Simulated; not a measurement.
# Eu2CuO4: which magnetic order is lowest, part 2 of 2

Does Eu2CuO4 prefer parallel or opposed moments?

Plane-wave spin-polarised DFT; first run at PBE with U = 6 eV on Cu d and U = 6 eV on Eu f; each input names its own settings.

So far. Step 5 (Run 4 (antiferro q=(0,0,1/2) +−+−+−)): The run ends antiferromagnetic, with moments up to 5.89 μB, 11.4 meV an atom below the first run in free energy. Step 6 (Order 5, typed as antiferro q=(1/2,1/2,1/2) +−+−−+): The run ends antiferromagnetic, with moments up to 5.89 μB; some typed moments fell under 0.15 μB, 0.164 meV an atom above the first run in free energy.

In doubt: couplings from runs with rigid moments are approximate, which bears on exchange couplings and what follows from them.

## Step 7: Order 6, typed as antiferro q=(0,0,1/2) +−−++−

To compare like with like, the orbital state of the lowest run so far is carried over.

The cell is doubled to 14 atoms to hold this order.

Contents of input.yaml:

```yaml
crystal:
  lattice:
    - [-1.9524, 1.9524, 5.95615]
    - [1.9524, -1.9524, 5.95615]
    - [3.9048, 3.9048, -11.9123]
  atoms:
    - { symbol: Eu, position: [0.64775213, 0.64775213, 0.0], spin: 7.0 }
    - { symbol: Eu, position: [0.64775213, 0.64775213, 0.5], spin: -7.0 }
    - { symbol: Eu, position: [0.35224787, 0.35224787, 0.0], spin: -7.0 }
    - { symbol: Eu, position: [0.35224787, 0.35224787, 0.5], spin: 7.0 }
    - { symbol: Cu, position: [0.0, 0.0, 0.0], spin: 1.0 }
    - { symbol: Cu, position: [0.0, 0.0, 0.5], spin: -1.0 }
    - { symbol: O, position: [0.75, 0.25, 0.25] }
    - { symbol: O, position: [0.75, 0.25, 0.75] }
    - { symbol: O, position: [0.25, 0.75, 0.25] }
    - { symbol: O, position: [0.25, 0.75, 0.75] }
    - { symbol: O, position: [0.5, 0.0, 0.25] }
    - { symbol: O, position: [0.5, 0.0, 0.75] }
    - { symbol: O, position: [0.0, 0.5, 0.25] }
    - { symbol: O, position: [0.0, 0.5, 0.75] }
magnetization:
  spin_polarized: true
kpoints:
  mp_grid: { grid: [8, 8, 4] }
hamiltonian:
  xc: pbe
  hubbard:
    occupation_matrices:
      a0_more:
        matrix:
          - [0.998, 0.0, 0.0, 0.0, 0.0, 0.0, 0.0]
          - [0.0, 0.998, 0.0, 0.0, 0.0, 0.0, 0.0]
          - [0.0, 0.0, 0.998, 0.0, 0.0, 0.0, 0.0]
          - [0.0, 0.0, 0.0, 0.0897, 0.0, 0.0, 0.0]
          - [0.0, 0.0, 0.0, 0.0, 0.998, 0.0, 0.0]
          - [0.0, 0.0, 0.0, 0.0, 0.0, 0.998, 0.0]
          - [0.0, 0.0, 0.0, 0.0, 0.0, 0.0, 0.998]
      a0_less:
        matrix:
          - [0.0072, 0.0, 0.0, 0.0, 0.0, 0.0, 0.0]
          - [0.0, 0.0076, 0.0, 0.0, 0.0, 0.0002, 0.0]
          - [0.0, 0.0, 0.0076, 0.0, 0.0, 0.0, -0.0002]
          - [0.0, 0.0, 0.0, 0.0292, 0.0, 0.0, 0.0]
          - [0.0, 0.0, 0.0, 0.0, 0.006, 0.0, 0.0]
          - [0.0, 0.0002, 0.0, 0.0, 0.0, 0.0092, 0.0001]
          - [0.0, 0.0, -0.0002, 0.0, 0.0, 0.0001, 0.0092]
      a1_more:
        matrix:
          - [0.998, 0.0, 0.0, 0.0, 0.0, 0.0, 0.0]
          - [0.0, 0.998, 0.0, 0.0, 0.0, 0.0, 0.0]
          - [0.0, 0.0, 0.998, 0.0, 0.0, 0.0, 0.0]
          - [0.0, 0.0, 0.0, 0.0897, 0.0, 0.0, 0.0]
          - [0.0, 0.0, 0.0, 0.0, 0.998, 0.0, 0.0]
          - [0.0, 0.0, 0.0, 0.0, 0.0, 0.998, 0.0]
          - [0.0, 0.0, 0.0, 0.0, 0.0, 0.0, 0.998]
      a1_less:
        matrix:
          - [0.0072, 0.0, 0.0, 0.0, 0.0, 0.0, 0.0]
          - [0.0, 0.0076, 0.0, 0.0, 0.0, 0.0002, 0.0]
          - [0.0, 0.0, 0.0076, 0.0, 0.0, 0.0, -0.0002]
          - [0.0, 0.0, 0.0, 0.0292, 0.0, 0.0, 0.0]
          - [0.0, 0.0, 0.0, 0.0, 0.006, 0.0, 0.0]
          - [0.0, 0.0002, 0.0, 0.0, 0.0, 0.0092, 0.0001]
          - [0.0, 0.0, -0.0002, 0.0, 0.0, 0.0001, 0.0092]
      a2_more:
        matrix:
          - [0.9807, 0.0, 0.0, 0.0, 0.0]
          - [0.0, 0.9965, -0.0002, 0.0, 0.0]
          - [0.0, -0.0002, 0.9965, 0.0, 0.0]
          - [0.0, 0.0, 0.0, 0.9691, 0.0]
          - [0.0, 0.0, 0.0, 0.0, 0.9972]
      a2_less:
        matrix:
          - [0.9782, 0.0, 0.0, 0.0, 0.0]
          - [0.0, 0.9963, 0.0002, 0.0, 0.0]
          - [0.0, 0.0002, 0.9963, 0.0, 0.0]
          - [0.0, 0.0, 0.0, 0.5426, 0.0]
          - [0.0, 0.0, 0.0, 0.0, 0.9973]
    sites:
      - { site: 0, l: f, u_eff: 6.0, starting_ns: [{ spin: up, occupation_matrix: a0_more }, { spin: down, occupation_matrix: a0_less }] }
      - { site: 1, l: f, u_eff: 6.0, starting_ns: [{ spin: up, occupation_matrix: a0_less }, { spin: down, occupation_matrix: a0_more }] }
      - { site: 2, l: f, u_eff: 6.0, starting_ns: [{ spin: up, occupation_matrix: a1_less }, { spin: down, occupation_matrix: a1_more }] }
      - { site: 3, l: f, u_eff: 6.0, starting_ns: [{ spin: up, occupation_matrix: a1_more }, { spin: down, occupation_matrix: a1_less }] }
      - { site: 4, l: d, u_eff: 6.0, starting_ns: [{ spin: up, occupation_matrix: a2_more }, { spin: down, occupation_matrix: a2_less }] }
      - { site: 5, l: d, u_eff: 6.0, starting_ns: [{ spin: up, occupation_matrix: a2_less }, { spin: down, occupation_matrix: a2_more }] }
    projectors: ortho-atomic
  pseudopotentials: { kind: paw, paw: { folder: soft_1 } }
scf:
  occupations: { method: fermi_dirac, width: 0.05 }
  lower_state_search: "off"
checkpoint:
  write: ground.run
  compress: false
  write_wavefunctions: false
  write_every: 100000
```

Started as:

```console
dft run input.yaml --threads 4 --pin off --max-ram 15360MiB --backend cpu --events-out ev --progress --plain --runs-dir out
```

Wall time 57 s (4 threads of Arm Neoverse V2, shared host); peak memory 1.9 GiB.

The run ends antiferromagnetic, with moments up to 5.89 μB, 11.2 meV an atom below the first run in free energy.

## Step 8: Start 7: antiferro q=(1/2,1/2,1/2) +−+−+−

The same order again, its shells started from the orbital state of the lowest run.

Changes to input.yaml since step 7:

```diff
@@ -2,20 +2,20 @@
   lattice:
-    - [-1.9524, 1.9524, 5.95615]
-    - [1.9524, -1.9524, 5.95615]
-    - [3.9048, 3.9048, -11.9123]
+    - [-3.9048, 3.9048, 11.9123]
+    - [0.0, 0.0, 11.9123]
+    - [0.0, 3.9048, 0.0]
   atoms:
-    - { symbol: Eu, position: [0.64775213, 0.64775213, 0.0], spin: 7.0 }
-    - { symbol: Eu, position: [0.64775213, 0.64775213, 0.5], spin: -7.0 }
-    - { symbol: Eu, position: [0.35224787, 0.35224787, 0.0], spin: -7.0 }
-    - { symbol: Eu, position: [0.35224787, 0.35224787, 0.5], spin: 7.0 }
+    - { symbol: Eu, position: [0.0, 0.64775213, 0.0], spin: 7.0 }
+    - { symbol: Eu, position: [0.5, 0.64775213, 0.0], spin: -7.0 }
+    - { symbol: Eu, position: [0.0, 0.35224787, 0.0], spin: 7.0 }
+    - { symbol: Eu, position: [0.5, 0.35224787, 0.0], spin: -7.0 }
[... 15 atom lines left out ...]
+    - { symbol: O, position: [0.0, 0.0, 0.5] }
+    - { symbol: O, position: [0.5, 0.0, 0.5] }
+    - { symbol: O, position: [0.5, 0.5, 0.5] }
+    - { symbol: O, position: [0.0, 0.5, 0.5] }
 magnetization:
@@ -23,3 +23,3 @@
 kpoints:
-  mp_grid: { grid: [8, 8, 4] }
+  mp_grid: { grid: [4, 8, 8] }
 hamiltonian:
@@ -81,4 +81,4 @@
       - { site: 1, l: f, u_eff: 6.0, starting_ns: [{ spin: up, occupation_matrix: a0_less }, { spin: down, occupation_matrix: a0_more }] }
-      - { site: 2, l: f, u_eff: 6.0, starting_ns: [{ spin: up, occupation_matrix: a1_less }, { spin: down, occupation_matrix: a1_more }] }
-      - { site: 3, l: f, u_eff: 6.0, starting_ns: [{ spin: up, occupation_matrix: a1_more }, { spin: down, occupation_matrix: a1_less }] }
+      - { site: 2, l: f, u_eff: 6.0, starting_ns: [{ spin: up, occupation_matrix: a1_more }, { spin: down, occupation_matrix: a1_less }] }
+      - { site: 3, l: f, u_eff: 6.0, starting_ns: [{ spin: up, occupation_matrix: a1_less }, { spin: down, occupation_matrix: a1_more }] }
       - { site: 4, l: d, u_eff: 6.0, starting_ns: [{ spin: up, occupation_matrix: a2_more }, { spin: down, occupation_matrix: a2_less }] }
```

Wall time 37 s (4 threads); peak memory 2.1 GiB.

The run ends antiferromagnetic, with moments up to 5.89 μB; some typed moments fell under 0.15 μB, 0.289 meV an atom below the first run in free energy.

It ends on the same state as the earlier run of this order.

## Step 9: Order 8, typed as ferro +++

The same order again, its shells started from the orbital state of the lowest run.

Changes to input.yaml since step 8:

```diff
@@ -2,19 +2,12 @@
   lattice:
-    - [-3.9048, 3.9048, 11.9123]
-    - [0.0, 0.0, 11.9123]
-    - [0.0, 3.9048, 0.0]
+    - [-1.9524, 1.9524, 5.95615]
+    - [1.9524, -1.9524, 5.95615]
+    - [1.9524, 1.9524, -5.95615]
   atoms:
-    - { symbol: Eu, position: [0.0, 0.64775213, 0.0], spin: 7.0 }
-    - { symbol: Eu, position: [0.5, 0.64775213, 0.0], spin: -7.0 }
-    - { symbol: Eu, position: [0.0, 0.35224787, 0.0], spin: 7.0 }
-    - { symbol: Eu, position: [0.5, 0.35224787, 0.0], spin: -7.0 }
+    - { symbol: Eu, position: [0.64775213, 0.64775213, 0.0], spin: 7.0 }
+    - { symbol: Eu, position: [0.35224787, 0.35224787, 0.0], spin: 7.0 }
     - { symbol: Cu, position: [0.0, 0.0, 0.0], spin: 1.0 }
-    - { symbol: Cu, position: [0.5, 0.0, 0.0], spin: -1.0 }
-    - { symbol: O, position: [0.0, 0.25, 0.5] }
-    - { symbol: O, position: [0.5, 0.25, 0.5] }
-    - { symbol: O, position: [0.5, 0.75, 0.5] }
-    - { symbol: O, position: [0.0, 0.75, 0.5] }
-    - { symbol: O, position: [0.0, 0.0, 0.5] }
+    - { symbol: O, position: [0.75, 0.25, 0.5] }
+    - { symbol: O, position: [0.25, 0.75, 0.5] }
     - { symbol: O, position: [0.5, 0.0, 0.5] }
-    - { symbol: O, position: [0.5, 0.5, 0.5] }
     - { symbol: O, position: [0.0, 0.5, 0.5] }
@@ -23,3 +16,3 @@
 kpoints:
-  mp_grid: { grid: [4, 8, 8] }
+  mp_grid: { grid: [8, 8, 8] }
 hamiltonian:
@@ -80,7 +73,4 @@
       - { site: 0, l: f, u_eff: 6.0, starting_ns: [{ spin: up, occupation_matrix: a0_more }, { spin: down, occupation_matrix: a0_less }] }
-      - { site: 1, l: f, u_eff: 6.0, starting_ns: [{ spin: up, occupation_matrix: a0_less }, { spin: down, occupation_matrix: a0_more }] }
-      - { site: 2, l: f, u_eff: 6.0, starting_ns: [{ spin: up, occupation_matrix: a1_more }, { spin: down, occupation_matrix: a1_less }] }
-      - { site: 3, l: f, u_eff: 6.0, starting_ns: [{ spin: up, occupation_matrix: a1_less }, { spin: down, occupation_matrix: a1_more }] }
-      - { site: 4, l: d, u_eff: 6.0, starting_ns: [{ spin: up, occupation_matrix: a2_more }, { spin: down, occupation_matrix: a2_less }] }
-      - { site: 5, l: d, u_eff: 6.0, starting_ns: [{ spin: up, occupation_matrix: a2_less }, { spin: down, occupation_matrix: a2_more }] }
+      - { site: 1, l: f, u_eff: 6.0, starting_ns: [{ spin: up, occupation_matrix: a1_more }, { spin: down, occupation_matrix: a1_less }] }
+      - { site: 2, l: d, u_eff: 6.0, starting_ns: [{ spin: up, occupation_matrix: a2_more }, { spin: down, occupation_matrix: a2_less }] }
     projectors: ortho-atomic
```

It took 23 s on 4 threads; peak memory 1 GiB.

The run ends ferromagnetic, with moments up to 5.89 μB; some typed moments fell under 0.15 μB.

It ends on the same state as the earlier run of this order.

## Step 10: Start 9: antiferro q=(0,1/2,0) +−−++−

An open shell under U can end in several orbital states, so this order is run again from the occupation matrices of the lowest run so far.

Changes to input.yaml since step 9:

```diff
@@ -3,12 +3,19 @@
     - [-1.9524, 1.9524, 5.95615]
-    - [1.9524, -1.9524, 5.95615]
+    - [3.9048, -3.9048, 11.9123]
     - [1.9524, 1.9524, -5.95615]
   atoms:
-    - { symbol: Eu, position: [0.64775213, 0.64775213, 0.0], spin: 7.0 }
-    - { symbol: Eu, position: [0.35224787, 0.35224787, 0.0], spin: 7.0 }
+    - { symbol: Eu, position: [0.64775213, 0.323876065, 0.0], spin: 7.0 }
+    - { symbol: Eu, position: [0.64775213, 0.823876065, 0.0], spin: -7.0 }
+    - { symbol: Eu, position: [0.35224787, 0.176123935, 0.0], spin: -7.0 }
+    - { symbol: Eu, position: [0.35224787, 0.676123935, 0.0], spin: 7.0 }
     - { symbol: Cu, position: [0.0, 0.0, 0.0], spin: 1.0 }
-    - { symbol: O, position: [0.75, 0.25, 0.5] }
-    - { symbol: O, position: [0.25, 0.75, 0.5] }
+    - { symbol: Cu, position: [0.0, 0.5, 0.0], spin: -1.0 }
+    - { symbol: O, position: [0.75, 0.125, 0.5] }
+    - { symbol: O, position: [0.75, 0.625, 0.5] }
+    - { symbol: O, position: [0.25, 0.375, 0.5] }
+    - { symbol: O, position: [0.25, 0.875, 0.5] }
     - { symbol: O, position: [0.5, 0.0, 0.5] }
-    - { symbol: O, position: [0.0, 0.5, 0.5] }
+    - { symbol: O, position: [0.5, 0.5, 0.5] }
+    - { symbol: O, position: [0.0, 0.25, 0.5] }
+    - { symbol: O, position: [0.0, 0.75, 0.5] }
 magnetization:
@@ -16,3 +23,3 @@
 kpoints:
-  mp_grid: { grid: [8, 8, 8] }
+  mp_grid: { grid: [8, 4, 8] }
 hamiltonian:
@@ -73,4 +80,7 @@
       - { site: 0, l: f, u_eff: 6.0, starting_ns: [{ spin: up, occupation_matrix: a0_more }, { spin: down, occupation_matrix: a0_less }] }
-      - { site: 1, l: f, u_eff: 6.0, starting_ns: [{ spin: up, occupation_matrix: a1_more }, { spin: down, occupation_matrix: a1_less }] }
-      - { site: 2, l: d, u_eff: 6.0, starting_ns: [{ spin: up, occupation_matrix: a2_more }, { spin: down, occupation_matrix: a2_less }] }
+      - { site: 1, l: f, u_eff: 6.0, starting_ns: [{ spin: up, occupation_matrix: a0_less }, { spin: down, occupation_matrix: a0_more }] }
+      - { site: 2, l: f, u_eff: 6.0, starting_ns: [{ spin: up, occupation_matrix: a1_less }, { spin: down, occupation_matrix: a1_more }] }
+      - { site: 3, l: f, u_eff: 6.0, starting_ns: [{ spin: up, occupation_matrix: a1_more }, { spin: down, occupation_matrix: a1_less }] }
+      - { site: 4, l: d, u_eff: 6.0, starting_ns: [{ spin: up, occupation_matrix: a2_more }, { spin: down, occupation_matrix: a2_less }] }
+      - { site: 5, l: d, u_eff: 6.0, starting_ns: [{ spin: up, occupation_matrix: a2_less }, { spin: down, occupation_matrix: a2_more }] }
     projectors: ortho-atomic
```

Elapsed: 71 s, on 4 threads; peak memory 3.8 GiB; 4.7 min of CPU time.

The run ends antiferromagnetic, with moments up to 5.89 μB, 0.883 meV an atom above the first run in free energy.

It lies 0.844 meV an atom below the earlier run of this order.

## Step 11: Energies of the orders

Lowest of the starts tried; no proof of the ground state; «order kept» is no where a typed moment turned over or fell under 0.15 μB. Ranking, by row:

```
                     typed order        final state  order kept  energy over the lowest (meV an atom)  energy (meV a magnetic atom)  largest moment (μB)  net moment (μB a cell)  atoms
    antiferro q=(0,0,1/2) +-+-+-  antiferromagnetic         yes                                     0                             0                5.894                       0     14
    antiferro q=(0,0,1/2) +--++-  antiferromagnetic         yes                                 0.204                         0.477                5.892                       0     14
antiferro q=(1/2,1/2,1/2) +-+-+-  antiferromagnetic          no                                 11.14                            26                 5.89                       0     14
                       ferro +++      ferromagnetic          no                                 11.43                         26.67                 5.89                   12.16      7
antiferro q=(1/2,1/2,1/2) +-+--+  antiferromagnetic          no                                  11.6                         27.05                 5.89                       0     14
    antiferro q=(0,1/2,0) +--++-  antiferromagnetic         yes                                 12.31                         28.73                5.892                       0     14
```

## Step 12: Do the couplings give these energies?

Couplings from a run on the lowest state (rigid moments), the nearest shells, then any above a tenth of the largest J:

```
 pair  distance (Å)  mean J (meV)  range within the shell (meV)
Eu–Eu          3.52       -3.7e-4                             0
Eu–Eu          3.68        -0.127                             0
Eu–Eu          3.90        -0.204                             0
Eu–Eu          5.26       -0.0992                             0
Eu–Eu          5.52       -0.0208                             0
Eu–Eu          6.55        1.2e-4                             0
Eu–Eu          6.57       -2.0e-4                             0
Eu–Eu          6.64       -4.4e-4                             0
```

With E = −Σ J e·e over ordered pairs, summed pair by pair out to 10.05 Å, the orders cost (meV a magnetic atom):

```
                 typed order  self-consistent  from the couplings
antiferro q=(0,0,1/2) +-+-+-              0.0                 0.0
antiferro q=(0,0,1/2) +--++-              0.5                 0.5
antiferro q=(0,1/2,0) +--++-             28.7                 0.7
```

## Step 13: Summary of results

```yaml
lowest_state_found: antiferromagnetic (typed antiferro q=(0,0,1/2) +−+−+−)
largest_site_moment_in_that_state: 5.89 μB
net_moment_a_cell_in_that_state: 0 μB
next_state: antiferromagnetic, 0.477 meV a magnetic atom higher
```

In words: Of the runs that finished, the antiferromagnetic state from the start «antiferro q=(0,0,1/2) +−+−+−» lies lowest, with moments up to 5.89 μB, 0.48 meV a magnetic atom below the next, another antiferromagnetic state. The two lowest states lie so close that the mesh, the functional or spin–orbit coupling could swap them. 3 of 6 starts lost or turned typed moments, so their energies belong to the state reached, not the one typed. Some runs did not keep the orbital occupations they were started from; how far that moves their energies was not tested. The couplings rank the orders as the self-consistent runs do; the largest miss is 28.1 meV, on an order at 28.7 meV.

Caveats: Only free energies at a smearing of 0.05 eV are compared; with states at the Fermi level the differences shift at zero width. Only 6 distinct collinear end states were compared; further patterns, canted and longer-period orders are not in the ranking. The cell is a database entry; whether it is the phase that this substance takes at low temperature was not checked, so the results belong to this structure alone. The program's own search for lower states was off in the run that this rests on. Open f shells have many stationary orbital fillings and no spin–orbit coupling acts here, so the state need not be the lowest and spin-only moments miss the orbital part.

[Logs and program files are shortened in this print: banners, set-up blocks, solver, clock and traceback lines can be left out without a mark of their own.]

[Logs are printed without paths, hosts, clocks, repeated set-up lines and the standing remarks that a program may print on its own settings, such as how far it seeks lower states.]

[Hosts, paths, dates, database ids (printed as entryN), source tags and the programs' standing remarks are cut or masked in the printed files.]

[Where a cell is said to come from a database of computed structures, the database is the Materials Project.]
